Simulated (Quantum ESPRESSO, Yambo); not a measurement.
# Cu2O (Cuprite): G0W0 on several meshes in Yambo, part 2 of 2

How does the mesh move the gap of Cu2O (Cuprite)?

Quantum ESPRESSO 7.5 and Yambo 5.3.0; LDA and many-body steps on it, plane waves. Known limits of the many-body steps: not at the basis limit; d shell near the gap, gap tends to lie low; coarse k mesh.

So far. Step 4 (2×2×2): The gap on the mesh goes from 0.51 eV to 1.16 eV, a correction of +0.65 eV. Step 5 (Empty states on the mesh, 6×6×6 mesh, 125 bands): On this mesh the gap is 0.508 eV.

The database entry behind the starting cell differs from later determinations by our own check (0.1 to 0.3 % short, probably kX units), so it need not match the best structure at ambient conditions.

In doubt: a PseudoDojo file used here is known to give poor structures and forces, which bears on pressures, cells, forces and phonons.

### 6. Conversion and set-up

This step: Yambo 5.3.0; conversion and set-up on LDA, plane waves, norm-conserving pseudopotentials.

On the command line:

```bash
$ (cd o/x.save; p2y > p2y.log; mv SAVE ../..); yambo > setup.log
```

The program printed:

```text
 Yambo, version 5.3.0

 [02] CORE Variables Setup
 =========================

  [02.01] Unit cells
  ==================

  Cell kind             :  CUB
  Atoms in the cell     :  Cu  O
  number of Cu atoms    :   4
  number of O  atoms    :  2

  List of atomic masses
  Mass of Cu    :  63.54600
  Mass of O     :  15.99900

  List of atomic coordinates    : [cc]
  Cu1       :  2.012558  2.012558  2.012558  order 1
  Cu2       :  2.012558  6.037675  6.037675  order 2
  Cu3       :  6.037675  6.037675  2.012558  order 3
  Cu4       :  6.037675  2.012558  6.037675  order 4
[...]
K/Q-points units:
 rlu = crystal or reduced units; cc = cartesian coordinates; iku = interal k-units

 Q [ 1]         [rlu]:  0.000000  0.000000  0.000000
 Q [ 2]         [rlu]:  0.000000  0.000000  0.166667
 Q [ 3]         [rlu]:  0.000000  0.000000  0.333333
[...]
Q [ 8]         [rlu]:  0.000000  0.333333  0.333333
 Q [ 9]         [rlu]:  0.000000  0.333333 -0.500000
 Q [10]         [rlu]:  0.000000 -0.500000 -0.500000
     [... 8 further rows ...]
 Q [19]         [rlu]:  0.333333 -0.500000 -0.500000
 Q [20]         [rlu]: -0.500000 -0.500000 -0.500000

  [03.01] X indexes
  =================

   [03.01.01] Sigma indexes
   ========================

 [06] Game Over & Game summary
```

### 7. 6×6×6

This step: G0W0 on LDA, plane waves, norm-conserving pseudopotentials.

Contents of gw14.in:

```
HF_and_locXC
gw0
dyson
ppa
em1d
rim_cut
RandQpts= 1000000
RandGvec= 1 RL
EXXRLvcs= 76 Ry
VXCRLvcs= 304 Ry
Chimod= "HARTREE"
% BndsRnXp
 1 | 125 |
%
NGsBlkXp= 9 Ry
% LongDrXp
 1 | 1 | 1 |
%
% GbndRnge
 1 | 125 |
%
DysSolver= "n"
ExtendOut
PPAPntXp= 27.21138 eV
% QPkrange
 1 | 1 | 43 | 46 |
%
```

On the command line:

```bash
$ OMP_NUM_THREADS=2 mpirun -n 4 yambo -F gw14.in -J gw14 -C gw14 > gw14.log
```

The program printed:

```text
 Yambo, version 5.3.0

 [02] CORE Variables Setup
 =========================

  [... cell, symmetries and grids as in the set-up ...]

  [02.05] Energies & Occupations
  ==============================

  [X] === General ===
  [X] Electronic Temperature                        :  0.000000  0.000000 [eV K]
  [X] Bosonic    Temperature                        :  0.000000  0.000000 [eV K]
  [X] Finite Temperature mode                       : no
  [X] El. density                                   :  0.11383E+25 [cm-3]
  [X] Fermi Level                                   :  10.91996 [eV]

  [X] === Gaps and Widths ===
  [X] Conduction Band Min                           :  0.507931 [eV]
  [X] Valence Band Max                              :  0.000000 [eV]
  [X] Filled Bands                                  :   44
  [X] Empty Bands                                   :   45  125
  [X] Direct Gap                                    :  0.507931 [eV]
  [X] Direct Gap localized at k                     :  1
  [X] Indirect Gap                                  :  0.507931 [eV]
  [X] Indirect Gap between kpts                     :  1  1
  [X] Last valence band width                       :  0.745981 [eV]
  [X] 1st conduction band width                     :  1.887473 [eV]

 [03] Transferred momenta grid and indexing
 ==========================================

 IBZ Q-points                                      :  20
 BZ  Q-points                                      :  216

 K/Q-points units:
 rlu = crystal or reduced units; cc = cartesian coordinates; iku = interal k-units

 Q [ 1]         [rlu]:  0.000000  0.000000  0.000000
 Q [ 2]         [rlu]:  0.000000  0.000000  0.166667
 Q [ 3]         [rlu]:  0.000000  0.000000  0.333333
[...]
X Optical Averaged directions                    : none

 [07] Local Exchange-Correlation + Non-Local Fock
 ================================================

 [VXC] Plane waves :   46753
 [EXS] Plane waves :   5887

 QP @ state[ 1 ] K range:  1  1
 QP @ state[ 1 ] b range:   43   46

 [xc] Functional : Slater exchange(X)+Perdew & Wang(C)
 [xc] LIBXC used to calculate xc functional
  PP Number of Atomic Species                      :  2
  NLCC RL compoments                               :   46753
  PP Number of Atomic Species                      :  2
  NLCC RL compoments                               :   46753

 [xc] E_xc :  -76.18380 [Ha]
      E_xc :  -152.3676 [Ry]

  Local XC kind (lXC) : Slater exchange(X)+Perdew & Wang(C)
  Non-Local XC kind (nlXC) : Hartree-Fock

  Corrections @ K [1] :  [eV]
 <43|nlXC|43> = -35.15921 -0.56314E-17 <43|lXC|43> = -29.28716 -0.18882E-15
 <44|nlXC|44> = -35.15921 -0.10038E-16 <44|lXC|44> = -29.28715  0.37763E-15
 <45|nlXC|45> = -25.55192  0.13559E-18 <45|lXC|45> = -27.93519  0.000000
 <46|nlXC|46> = -6.721499  0.33046E-18 <46|lXC|46> = -10.40537 -0.59005E-17

 [08] Dyson equation: Newton solver
 ==================================

  [08.01] G0W0 (W PPA)
  ====================

  [  GW  ] Bands range     :    1  125
  [GW/PPA] G damping       :  0.100000 [eV]

  QP @ state[ 1 ] K range:  1  1
  QP @ state[ 1 ] b range:   43   46

   Sc/G bands                                       :    1  125
   Sc/G damping                                     :  0.100000 ev
   Sc bands terminator                              : no
   Sx RL components                                 :   5887

   QP @ state[ 1 ] K range                          :  1  1
   QP @ state[ 1 ] b range                          :   43   46
   GF energies kind                                 : Slater exchange(X)+Perdew & Wang(C)
   GF WF`s kind                                     : Slater exchange(X)+Perdew & Wang(C)
   Xs energies kind                                 : Slater exchange(X)+Perdew & Wang(C)
   Xs WF`s kind                                     : Slater exchange(X)+Perdew & Wang(C)

 [11] Game Over & Game summary
```

Numbers from this step:

| Item | Value |
| --- | --- |
| G0W0 gap on the points computed | 1.370 eV |
| starting gap on the mesh | 0.5079 eV |
| k of the valence top | 0, 0, 0 |
| k of the conduction bottom | 0, 0, 0 |
| least direct G0W0 gap on the computed points | 1.370 eV |
| Z at the valence top | 0.7308 |
| Z at the conduction bottom | 0.7395 |

Against G0W0 in Yambo (2×2×2 mesh, 125 bands, screening to 122.5 eV, Godby-Needs plasmon pole), the gap moves by +0.210 eV.

### 8. Side by side

```
  run   mesh  bands  screening cutoff (eV)  DFT gap (eV)  gap on the mesh (eV)  direct (eV)
2×2×2  2×2×2    125                  122.5         0.508                 1.159        1.159
6×6×6  6×6×6    125                  122.5         0.508                 1.370        1.370
```

### 9. Outcome

| Property | Result |
| --- | --- |
| 2×2×2 | 1.159 eV |
| 6×6×6 | 1.370 eV |
| known limits | not at the basis limit; d shell near the gap, gap tends to lie low; coarse k mesh |

What this shows: 6×6×6: +0.210 eV against 2×2×2. Bands and cutoff are finite, so the gap is not at the basis limit. The miss can reach some tenths of an eV and take either sign; the mesh is an error of its own. In the G0W0 runs levels were corrected at 1 k point alone, so a gap called «on the mesh» is the least over those, and an edge elsewhere would be missed. The 2×2×2 mesh is coarse for this cell, which bears on the long-range parts of exchange and screening. A d shell, filled or nearly so, lies near the gap. One-shot GW converges very slowly in bands there, not always from below, and on a semilocal start the gap tends to come out low; starts rich in exact exchange can overshoot instead.

[Paths, hosts, dates, memory and timing lines, banners, echoed tables and standing remarks are left out of the program output.]

[Logs are printed without paths, hosts, clocks, repeated set-up lines and the standing remarks that a program may print on its own settings, such as how far it seeks lower states.]

[Runs of the session that timed out or met a known fault of the program may be left out.]

[Hosts, paths, dates, database ids (printed as entryN), source tags and the programs' standing remarks are cut or masked in the printed files.]
